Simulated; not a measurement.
# BaTiO3 (Pm-3m): a band-gap study from PBE to G0W0 at the band limit

Aim: a best estimate of the quasiparticle gap of BaTiO3 (Pm-3m), with each correction and its cost laid out.

Program: an electronic-structure code. Level of theory: density functionals, hybrids, G0W0, plane waves, PAW. Results are calculated unless marked as measured.

**The experiments to reproduce.**

- Gap 3.2 eV: optical gap from first-derivative diffuse reflectance spectrum; UV-vis diffuse reflectance; powder (“Influence of Rapid Heat Treatment on the Photocatalytic Activity and Stability of Barium Titanates Against a Broad Range of Pollutants”, 2024, pmc:11596716).

- Gap 3.28 eV: optical gap from first-derivative diffuse reflectance spectrum; UV-vis diffuse reflectance; powder (commercial cubic reference powder, crystallite size 31.8 nm) (“Influence of Rapid Heat Treatment on the Photocatalytic Activity and Stability of Barium Titanates Against a Broad Range of Pollutants”, 2024, pmc:11596716).

In doubt: the elements are of a kind flagged for part-filled d or f shells, though by formal charges that shell is empty here, so the flag may not apply.

## Step 1: The starting structure

The structure is cubic, space group Pm-3m (No. 221). Conventional cell: a = 4.006 Å, b = 4.006 Å, c = 4.006 Å, α = 90.00°, β = 90.00°, γ = 90.00°. Nearest to Ba lie 12 O at 2.83 Å. Ti has 6 O at 2.00 Å nearest. Nearest to O lie 2 Ti at 2.00 Å and 4 Ba at 2.83 Å. Farther neighbours and most contacts between anions are not listed.

As a file:

```cif
data_structure
_symmetry_space_group_name_H-M 'Pm-3m'
_symmetry_Int_Tables_number 221
_cell_length_a 4.0060
_cell_length_b 4.0060
_cell_length_c 4.0060
_cell_angle_alpha 90.000
_cell_angle_beta 90.000
_cell_angle_gamma 90.000
_cell_volume 64.29
loop_
_atom_site_label
_atom_site_type_symbol
_atom_site_symmetry_multiplicity
_atom_site_Wyckoff_symbol
_atom_site_fract_x
_atom_site_fract_y
_atom_site_fract_z
_atom_site_occupancy
Ba1 Ba 1 b 0.50000 0.50000 0.50000 1
Ti1 Ti 1 a 0.00000 0.00000 0.00000 1
O1 O 3 d 0.50000 0.00000 0.00000 1
```

The cell and positions come from the Crystallography Open Database and are kept as given unless a step says otherwise. Spin-orbit coupling is left out unless a step names it. The default PAW set here is soft_1. Its files were made with PBE.

## Step 2: PBE bands

The cheap functional maps the bands first; the places of the edges decide which points the dearer methods must see.

This step: DFT, PBE, plane waves, PAW.

Input file input.yaml:

```yaml
crystal:
  lattice:
    - [4.006, 0.0, 0.0]
    - [0.0, 4.006, 0.0]
    - [0.0, 0.0, 4.006]
  atoms:
    - { symbol: Ba, position: [0.5, 0.5, 0.5] }
    - { symbol: Ti, position: [0.0, 0.0, 0.0] }
    - { symbol: O, position: [0.5, 0.0, 0.0] }
    - { symbol: O, position: [0.0, 0.5, 0.0] }
    - { symbol: O, position: [0.0, 0.0, 0.5] }
kpoints:
  mp_grid: { grid: [6, 6, 6] }
  band_path:
    path:
      - [[0.0, 0.0, 0.0], [0.0, 0.5, 0.0], [0.5, 0.5, 0.0], [0.0, 0.0, 0.0], [0.5, 0.5, 0.5], [0.0, 0.5, 0.0]]
      - [[0.5, 0.5, 0.5], [0.5, 0.5, 0.0]]
    npoints: 10
hamiltonian:
  xc: pbe
  pseudopotentials: { kind: paw, paw: { folder: "./paw" } }
scf:
  occupations: { method: fermi_dirac, width: 0.02 }
  n_extra_bands: 5
output:
  eigenvalues: true
  write_density: true
  write_potential: true
  elf: true
  volumetric_format: npy
```

The run is started by

```bash
dft run input.yaml --threads 4 --pin off --max-ram 138240MiB --backend cuda --events-out ev --progress --plain --runs-dir out --devices 1 --max-vram 26GiB
```

Numbers of over 12 decimals in the logs are rounded to 6 here.

Log:

```text
scf.n_extra_bands = 5 over 20 filled bands (N_el = 40.0): the run solves 25 bands
GPUs: using 1 of 1 available (devices: 1).
Engine: dft, x86_64-unknown-linux-gnu
Pseudopotentials: kind: paw
Pseudopotential: Ba, paw, valence charge 10, recommended cutoff 420 eV (normal), <dir>
Pseudopotential: Ti, paw, valence charge 12, recommended cutoff 420 eV (normal), <dir>
Pseudopotential: O, paw, valence charge 6, recommended cutoff 420 eV (normal), <dir>
Functional definition: PBE
  parameter kappa = 0.804
  parameter beta = 0.066725
  exchange = pbe_x(kappa = kappa, mu = beta*pi^2/3)
  correlation = pbe_c(beta = beta)
device memory: the entry about to start is reckoned to put 0.9 GiB on a device that reports 78.5 GiB free (of which the cap on the GPU budget leaves the run 26.0 GiB)
GPU FFT provider: cuFFT
GPU libraries: cuBLAS 13.8.2, cuFFT 12.4.0, cuSOLVER 12.3.4
Crystal: 5 atoms, lattice volume = 64.288 Å³
Basis set: ecut = 420 eV, 1237 PW (Γ)
Bands: 25, of which v1, the nominal top of the filled ones, is band 20 counted from 1 (19 counted from 0)
Symmetry: 48 space group operations
Space group: Pm-3m (ITA 221), of the structure as read, at distance tolerance 4.0e-5 Å
k-points: 20 of 216
Non-local potential: Ba, projectors of the file, l = 0: 3, l = 1: 2, l = 2: 2, l = 3: 2
Non-local potential: Ti, projectors of the file, l = 0: 3, l = 1: 2, l = 2: 3, l = 3: 1
Non-local potential: O, projectors of the file, l = 0: 2, l = 1: 2, l = 2: 1
PAW form: soft (Blöchl's): semilocal exchange-correlation on the pseudo side does not see the compensation charge
PAW one-centre angular grid: Ba, 194 points (default); XC on 64 Gauss nodes
PAW one-centre angular grid: Ti, 590 points (default); XC on 64 Gauss nodes
PAW one-centre angular grid: O, 110 points (default); XC on 64 Gauss nodes
Initial density: superposition of atomic densities (chi_scale 0.1, normalization cell, long waves kept (reshape's long-wave potential 0.00 eV rms))
Initial wavefunctions: pseudopotential atomic-orbital guess
GPU buffer pool allocated for 19683 grid points (all kernels)
GPU transforms: local potential and band sums: pruned to the plane-wave sphere, on 27×27×27
Functional: x = pbe(κ = 0.804, μ = 0.219515), c = pbe(β = 0.066725)
SCF iter   1: F=—  HF=-10160.060847 eV  |F-HF|=—  |Δ(HF+E_count)|=         —  Δρ=5.07e-2  dr2=2.04e0  ethr=3.10e-3  ⟨swp⟩=8.1  Hψ=2527  notcnv=0
preconditioner: auto → Resta (q_TF=auto, 2.521 Å⁻¹)  ε∞=5.8  [insulator: Δε(μ)=2.348 eV  Ē_g=11.545 eV  σ=0.020 eV  W_gap=1.00  n_scr=18 (ndim 8)  ℏωp=25.4 eV  f_vac=0.000  D(μ)=0.00/eV (n_scr^D=0)  ε∞_Penn≈5.8]
SCF iter   2: F=—  HF=-10159.821113 eV  |F-HF|=—  |Δ(HF+E_count)|=   2.40e-1  Δρ=2.75e-2  dr2=7.44e-1  ethr=3.10e-3  ⟨swp⟩=2.5  Hψ=926  notcnv=0  defer=20
SCF iter   3: F=—  HF=-10159.734732 eV  |F-HF|=—  |Δ(HF+E_count)|=   8.64e-2  Δρ=7.84e-3  dr2=3.64e-2  ethr=1.86e-3  ⟨swp⟩=2.3  Hψ=1489  notcnv=0  defer=20
SCF iter   4: F=—  HF=-10159.730877 eV  |F-HF|=—  |Δ(HF+E_count)|=   3.86e-3  Δρ=2.17e-3  dr2=2.26e-3  ethr=9.11e-5  ⟨swp⟩=2.3  Hψ=858  notcnv=0  defer=20
SCF iter   5: F=—  HF=-10159.732002 eV  |F-HF|=—  |Δ(HF+E_count)|=   1.12e-3  Δρ=4.59e-4  dr2=1.13e-4  ethr=5.64e-6  ⟨swp⟩=2.0  Hψ=812  notcnv=0  defer=20
SCF iter   6: F=—  HF=-10159.732096 eV  |F-HF|=—  |Δ(HF+E_count)|=   9.44e-5  Δρ=8.99e-5  dr2=5.68e-6  ethr=2.81e-7  ⟨swp⟩=2.2  Hψ=802  notcnv=0  defer=20
SCF iter   7: F=—  HF=-10159.732203 eV  |F-HF|=—  |Δ(HF+E_count)|=   1.07e-4  Δρ=2.11e-5  dr2=3.35e-7  ethr=1.42e-8  ⟨swp⟩=2.5  Hψ=867  notcnv=0  defer=20
SCF iter   8: F=-10159.732203 eV  HF=-10159.732203 eV  |F-HF|=4.63e-9  |Δ(HF+E_count)|=   2.01e-7  Δρ=3.57e-6  dr2=1.15e-8  ethr=2.50e-10  ⟨swp⟩=7.4  Hψ=1451  notcnv=0
SCF 1 converged in 8 iterations: F = -10159.732203 eV  dr2 = 1.15e-8
[...]
device memory: the entry about to start is reckoned to put 1.5 GiB on a device that reports 77.5 GiB free (of which the cap on the GPU budget leaves the run 26.0 GiB)
NSCF: frozen V_eff on 62 k-points, pencils in batches of 32, up to order 112
SCF converged after 8 iterations
Free energy (F): -10159.732203 eV
Harris-Foulkes:  -10159.732203 eV  (|F-HF|=4.63e-9)
Internal energy: -10159.732203 eV  (E = F + TS)
E sigma→0 (E₀):  -10159.732203 eV
Fermi energy:    11.142871 eV
--- Per-component energies (eV) ---
  E_band       = -142.960246
  E_kinetic    = 946.245679
  E_local      = -2175.919642  (includes V_loc(G=0)·N_el)
  E_nonlocal   = 307.149171
  E_hartree    = 836.299743
  E_xc         = -532.789765
  E_vxc        = -552.564451  (∫ρ·V_xc dr)
  E_paw        = -6722.313335  (= ΣΔE_a)
  E_vpaw       = -340.469211  (= ΣTr[D̂ρ^β])
  E_aug_tail   = 0.002149  (compensation charges beyond the density's cutoff)
  E_ewald      = -2818.406203
  E_smearing   = -0.000000  (= −TS)
  E_closure    = -0.000000  (closes the sum)
  Σ components = -10159.732203   (vs F -10159.732203, Δ=0.00e0)
--- Band table (eV; the first three rows and the last of 20) ---
  k-point 0: bands = [... 16 lower, 9.1317, 10.1301, 10.1301, 10.1301, 12.0416, 12.0416, 12.0416, 14.1852, ... 1 higher]
  k-point 1: bands = [... 16 lower, 8.9191, 9.5073, 9.9469, 9.9469, 12.0723, 12.5510, 12.5510, 14.1865, ... 1 higher]
  k-point 2: bands = [... 16 lower, 8.5496, 8.6676, 9.6787, 9.6787, 12.1355, 13.3789, 13.3789, 14.1888, ... 1 higher]
  k-point 19: bands = [... 16 lower, 7.8964, 10.2331, 10.2331, 10.2331, 14.4261, 14.4261, 14.4261, 17.0642, ... 1 higher]
```

Elapsed: 17 s, on 1 × NVIDIA H100 80GB HBM3 (shared by 3 runs) with 4 threads of AMD EPYC 7R13 (Zen 3), shared host; peak memory 0.93 GiB.

The column dr2 measures how far the density is from self-consistency, as an energy; F and HF (Harris–Foulkes) agree once it is small.

This step gave:

| Quantity | Value |
| --- | --- |
| filled bands | 20 |
| gap | 1.809 eV |
| valence top at | R |
| conduction bottom at | Γ |
| least direct gap | 1.912 eV |

The gap is indirect, with the least direct gap 0.10 eV higher.

The electronic bands at the labelled points (eV, zero at the top of the highest nominally filled band):

| point | band 17 | band 18 | band 19 | band 20 | band 21 | band 22 | band 23 | band 24 |
| --- | --- | --- | --- | --- | --- | --- | --- | --- |
| Γ | -1.10 | -0.10 | -0.10 | -0.10 | 1.81 | 1.81 | 1.81 | 3.95 |
| halfway | -1.51 | -1.19 | -0.43 | -0.43 | 1.87 | 2.75 | 2.75 | 3.95 |
| X | -1.80 | -1.80 | -0.67 | -0.67 | 1.94 | 3.52 | 3.52 | 3.96 |
| halfway | -1.33 | -1.25 | -1.07 | -0.47 | 2.80 | 3.53 | 3.65 | 4.62 |
| M | -1.69 | -0.83 | -0.83 | -0.05 | 3.54 | 3.54 | 3.96 | 4.80 |
| halfway | -1.45 | -0.99 | -0.91 | -0.45 | 2.71 | 2.84 | 3.10 | 4.52 |
| Γ | -1.10 | -0.10 | -0.10 | -0.10 | 1.81 | 1.81 | 1.81 | 3.95 |
| halfway | -2.29 | -0.68 | -0.68 | -0.58 | 3.19 | 3.21 | 3.21 | 5.93 |
| R | -2.34 | 0.00 | 0.00 | 0.00 | 4.19 | 4.19 | 4.19 | 6.83 |
| halfway | -2.12 | -0.87 | -0.57 | -0.48 | 3.30 | 3.74 | 3.75 | 5.88 |
| X | -1.80 | -1.80 | -0.67 | -0.67 | 1.94 | 3.52 | 3.52 | 3.96 |
| jump to R | -2.34 | 0.00 | 0.00 | 0.00 | 4.19 | 4.19 | 4.19 | 6.83 |
| halfway | -2.42 | -0.50 | -0.50 | -0.02 | 3.84 | 3.84 | 4.07 | 6.22 |
| M | -1.69 | -0.83 | -0.83 | -0.05 | 3.54 | 3.54 | 3.96 | 4.80 |

ELF in the ac plane at fractional y = 0.000, with atoms of Ti and O within 0.2 Å of it. It is the smooth field of the valence electrons, not physical close to the nuclei.

Values, 14 rows by 14 columns, each cell a mean:
```
0.69 0.75 0.56 0.20 0.57 0.80 0.66 0.55 0.74 0.79 0.35 0.27 0.70 0.73
0.74 0.68 0.34 0.13 0.50 0.77 0.80 0.79 0.81 0.74 0.29 0.15 0.50 0.70
0.33 0.24 0.10 0.08 0.27 0.55 0.72 0.74 0.67 0.49 0.16 0.07 0.15 0.27
0.37 0.34 0.24 0.13 0.11 0.23 0.41 0.45 0.35 0.19 0.09 0.16 0.29 0.35
0.79 0.79 0.67 0.40 0.10 0.05 0.07 0.09 0.06 0.06 0.19 0.49 0.74 0.79
0.67 0.77 0.79 0.61 0.19 0.05 0.03 0.02 0.03 0.06 0.35 0.67 0.81 0.74
0.35 0.64 0.81 0.69 0.27 0.06 0.01 0.00 0.02 0.09 0.45 0.74 0.79 0.55
0.52 0.71 0.80 0.66 0.24 0.05 0.02 0.01 0.03 0.07 0.41 0.72 0.80 0.66
0.79 0.80 0.72 0.47 0.12 0.05 0.05 0.06 0.05 0.05 0.23 0.55 0.77 0.80
0.58 0.56 0.42 0.22 0.08 0.12 0.24 0.27 0.19 0.10 0.11 0.27 0.50 0.57
0.24 0.18 0.10 0.08 0.22 0.47 0.66 0.69 0.61 0.40 0.13 0.08 0.13 0.20
0.63 0.52 0.21 0.10 0.42 0.72 0.80 0.81 0.79 0.67 0.24 0.10 0.34 0.56
0.73 0.75 0.52 0.18 0.56 0.80 0.71 0.64 0.77 0.79 0.34 0.24 0.68 0.75
0.60 0.73 0.63 0.24 0.58 0.79 0.52 0.35 0.67 0.79 0.37 0.33 0.74 0.69
```
Columns run along a (4.0 Å), rows up along c (4.0 Å). Atoms in or near the plane, at fractional coordinates: Ti at (0.00, 0.00), O at (0.50, 0.00), O at (0.00, 0.50).

Electrostatic potential energy in the ac plane at fractional y = 0.000, with atoms of Ti and O within 0.2 Å of it. With pseudopotentials it is smooth inside the atoms' cores, unlike the true potential.

Values in eV, 14 rows by 14 columns, each cell a mean:
```
-32 -32 -22  -4   6 -11 -27 -31 -23  -5   6  -9 -28 -32
-29 -26 -13   2  10   4 -13 -17  -7   7   8  -2 -20 -28
-12  -8   3   9  13  14  12  11  13  14  12   8  -2  -9
  4   6  10  12  14  15  15  15  15  15  14  12   8   6
-10  -2  11  14  15  15  15  15  15  15  15  14   7  -5
-27 -21   3  14  15  15  14  14  14  15  15  13  -7 -23
-33 -28  -6  13  15  14  14  14  14  15  15  11 -17 -31
-31 -25  -2  13  15  14  14  14  14  15  15  12 -13 -27
-16  -8  10  14  15  15  14  14  15  15  15  14   4 -11
  4   7  11  13  14  15  15  15  15  15  14  13  10   6
 -7  -3   5  10  13  14  13  13  14  14  12   9   2  -4
-24 -20  -7   5  11  10  -2  -6   3  11  10   3 -13 -22
-32 -31 -20  -3   7  -8 -25 -28 -21  -2   6  -8 -26 -32
-32 -32 -24  -7   4 -16 -31 -33 -27 -10   4 -12 -29 -32
```
Columns run along a (4.0 Å; values clipped at the 3rd and 97th percentile), rows up along c (4.0 Å). Atoms in or near the plane, at fractional coordinates: Ti at (0.00, 0.00), O at (0.50, 0.00), O at (0.00, 0.50).

## Step 3: PBE+SOC

Spin-orbit coupling can split or shift the edges; a non-collinear run measures by how much.

This step: DFT, PBE with spin-orbit coupling, plane waves, PAW.

Input file input.yaml:

```yaml
crystal:
  lattice:
    - [4.006, 0.0, 0.0]
    - [0.0, 4.006, 0.0]
    - [0.0, 0.0, 4.006]
  atoms:
    - { symbol: Ba, position: [0.5, 0.5, 0.5] }
    - { symbol: Ti, position: [0.0, 0.0, 0.0] }
    - { symbol: O, position: [0.5, 0.0, 0.0] }
    - { symbol: O, position: [0.0, 0.5, 0.0] }
    - { symbol: O, position: [0.0, 0.0, 0.5] }
kpoints:
  mp_grid: { grid: [6, 6, 6] }
  band_path:
    path: [[0.0, 0.0, 0.0], [0.0, 0.5, 0.0], [0.5, 0.5, 0.0], [0.5, 0.5, 0.5]]
    npoints: 1
hamiltonian:
  xc: pbe
  pseudopotentials: { kind: paw_fr, paw: { folder: "./paw" } }
scf:
  occupations: { method: fixed }
  n_extra_bands: 10
magnetization:
  noncollinear: true
  spin_orbit: true
output:
  eigenvalues: true
```

Log:

```text
[...]
GPUs: using 1 of 1 available (devices: 1).
[...]
non-collinear run that drives no moment, with spin-orbit: no starting moment large enough to seed its density (crystal.atoms[].spin), no starting occupations that ask for one, no magnetisation constraint and no magnetic field, so the semilocal B_xc is pinned to zero
[...]
GPU FFT provider: cuFFT
[...]
k-point 0: bands = [... 36 lower, 10.1757, 10.1757, 10.1757, 10.1757, 12.0292, 12.0292, 12.0292, 12.0292, ... 6 higher]
  k-point 1: bands = [... 36 lower, 9.9130, 9.9130, 9.9866, 9.9866, 12.0698, 12.0698, 12.5381, 12.5381, ... 6 higher]
  k-point 2: bands = [... 36 lower, 9.6521, 9.6521, 9.7022, 9.7022, 12.1332, 12.1332, 13.3648, 13.3648, ... 6 higher]
  k-point 19: bands = [... 36 lower, 10.2367, 10.2367, 10.2367, 10.2367, 14.4201, 14.4201, 14.4201, 14.4201, ... 6 higher]
[key lines of the parts left out:]
SCF converged after 9 iterations
Magnetization: |M| = 0.0000 μB,  M = (+0.0000, +0.0000, +0.0000) μB
Free energy (F): -10164.568398 eV
Fermi energy:    10.236672 eV
```

Elapsed: 13 s, on 1 × NVIDIA H100 80GB HBM3 (shared by 3 runs) with 4 threads; peak memory 1.1 GiB; 6.1 s of CPU time.

This step gave:

```
gap                  : 1.793 eV
valence top at       : R
conduction bottom at : Γ
least direct gap     : 1.854 eV
```

The gap stands −0.02 eV against PBE.

## Step 4: HSE06

The screened hybrid is the usual rung above semilocal functionals: a quarter of exact exchange, cut off beyond a few ångström.

This step: DFT, HSE06, plane waves, PAW.

input.yaml, the sections that differ from step 3:

```yaml
kpoints:
  mp_grid: { grid: [4, 4, 4] }
  band_path:
    path: [[0.0, 0.0, 0.0], [0.0, 0.5, 0.0], [0.5, 0.5, 0.0], [0.5, 0.5, 0.5]]
    npoints: 1
hamiltonian:
  xc: hse06
  pseudopotentials: { kind: paw, paw: { folder: "./paw" } }
scf:
  occupations: { method: fixed }
  n_extra_bands: 5
# crystal, output: as in step 3
# magnetization: removed
```

Log:

```text
[...]
GPUs: using 1 of 1 available (devices: 1).
[...]
davidson cushion auto → on  (no smearing: the cushion is to keep the highest requested band from converging to the state above it; pin scf.eigensolver.cushion to override)
[...]
GPU FFT provider: cuFFT
GPU libraries: cuBLAS 13.8.2, cuFFT 12.4.0, cuSOLVER 12.3.4
Crystal: 5 atoms, lattice volume = 64.288 Å³
Basis set: ecut = 420 eV, 1237 PW (Γ)
[...]
Fermi energy:    9.213253 eV
[...]
--- Band table (eV; the first three rows and the last of 10) ---
  k-point 0: bands = [... 16 lower, 8.0289, 9.1268, 9.1268, 9.1268, 12.3988, 12.3988, 12.3988, 14.4954, ... 1 higher]
  k-point 1: bands = [... 16 lower, 7.6269, 7.9502, 8.7720, 8.7720, 12.4695, 13.4095, 13.4095, 14.4995, ... 1 higher]
  k-point 2: bands = [... 16 lower, 7.3088, 7.3088, 8.4928, 8.4928, 12.5432, 14.2916, 14.2916, 14.5030, ... 1 higher]
  k-point 9: bands = [... 16 lower, 6.7392, 9.2133, 9.2133, 9.2133, 15.0911, 15.0911, 15.0911, 17.6284, ... 1 higher]
[key lines of the parts left out:]
Free energy (F): -10163.584281 eV
```

Run time: 27 s. Hardware: 1 × NVIDIA H100 80GB HBM3 (shared by 3 runs) with 4 threads; peak memory 1.1 GiB; 17 s of CPU time.

This step gave:

```
gap                  : 3.186 eV
valence top at       : R
conduction bottom at : Γ
least direct gap     : 3.272 eV
```

The gap stands +1.38 eV against PBE.

## Step 5: HSE06+SOC

This step: DFT, HSE06 with spin-orbit coupling, plane waves, PAW.

Changes to input.yaml since step 4:

```diff
@@ -18,6 +18,9 @@
   xc: hse06
-  pseudopotentials: { kind: paw, paw: { folder: "./paw" } }
+  pseudopotentials: { kind: paw_fr, paw: { folder: "./paw" } }
 scf:
   occupations: { method: fixed }
-  n_extra_bands: 5
+  n_extra_bands: 10
+magnetization:
+  noncollinear: true
+  spin_orbit: true
 output:
```

Log:

```text
[...]
GPUs: using 1 of 1 available (devices: 1).
[...]
GPU FFT provider: cuFFT
GPU libraries: cuBLAS 13.8.2, cuFFT 12.4.0, cuSOLVER 12.3.4
Crystal: 5 atoms, lattice volume = 64.288 Å³
Basis set: ecut = 420 eV, 1237 PW (Γ)
Bands: 50, of which v1, the nominal top of the filled ones, is band 40 counted from 1 (39 counted from 0)
Symmetry: 48 space group operations + 48 with time reversal
[...]
--- Band table (eV; the first three rows and the last of 10) ---
  k-point 0: bands = [... 36 lower, 9.1813, 9.1813, 9.1813, 9.1813, 12.3854, 12.3854, 12.3854, 12.3854, ... 6 higher]
  k-point 1: bands = [... 36 lower, 8.7343, 8.7343, 8.8117, 8.8117, 12.4672, 12.4672, 13.3951, 13.3951, ... 6 higher]
  k-point 2: bands = [... 36 lower, 8.4700, 8.4700, 8.5116, 8.5116, 12.5409, 12.5409, 14.2756, 14.2756, ... 6 higher]
  k-point 9: bands = [... 36 lower, 9.2184, 9.2184, 9.2184, 9.2184, 15.0837, 15.0837, 15.0837, 15.0837, ... 6 higher]
[key lines of the parts left out:]
Magnetization: |M| = 0.0000 μB,  M = (+0.0000, +0.0000, +0.0000) μB
Free energy (F): -10161.845428 eV
Fermi energy:    9.218440 eV
```

Elapsed: 42 s, on 1 × NVIDIA H100 80GB HBM3 (shared by 3 runs) with 4 threads; peak memory 1.8 GiB.

Numbers from this step:

| Quantity | Value |
| --- | --- |
| gap | 3.167 eV |
| valence top at | R |
| conduction bottom at | Γ |
| least direct gap | 3.204 eV |

The gap stands −0.02 eV against HSE06.

[end of part 1 of 3]

[Paths, hosts, dates, memory and timing lines, banners, echoed tables and standing remarks are left out of the program output.]

[Logs are printed without paths, hosts, clocks, repeated set-up lines and the standing remarks that a program may print on its own settings, such as how far it seeks lower states.]

[Runs of the session that timed out or met a known fault of the program may be left out.]

[Cells called generated may have been cut or substituted from an entry of the Crystallography Open Database or the Materials Project.]

[Hosts, paths, dates, database ids (printed as entryN), source tags and the programs' standing remarks are cut or masked in the printed files.]
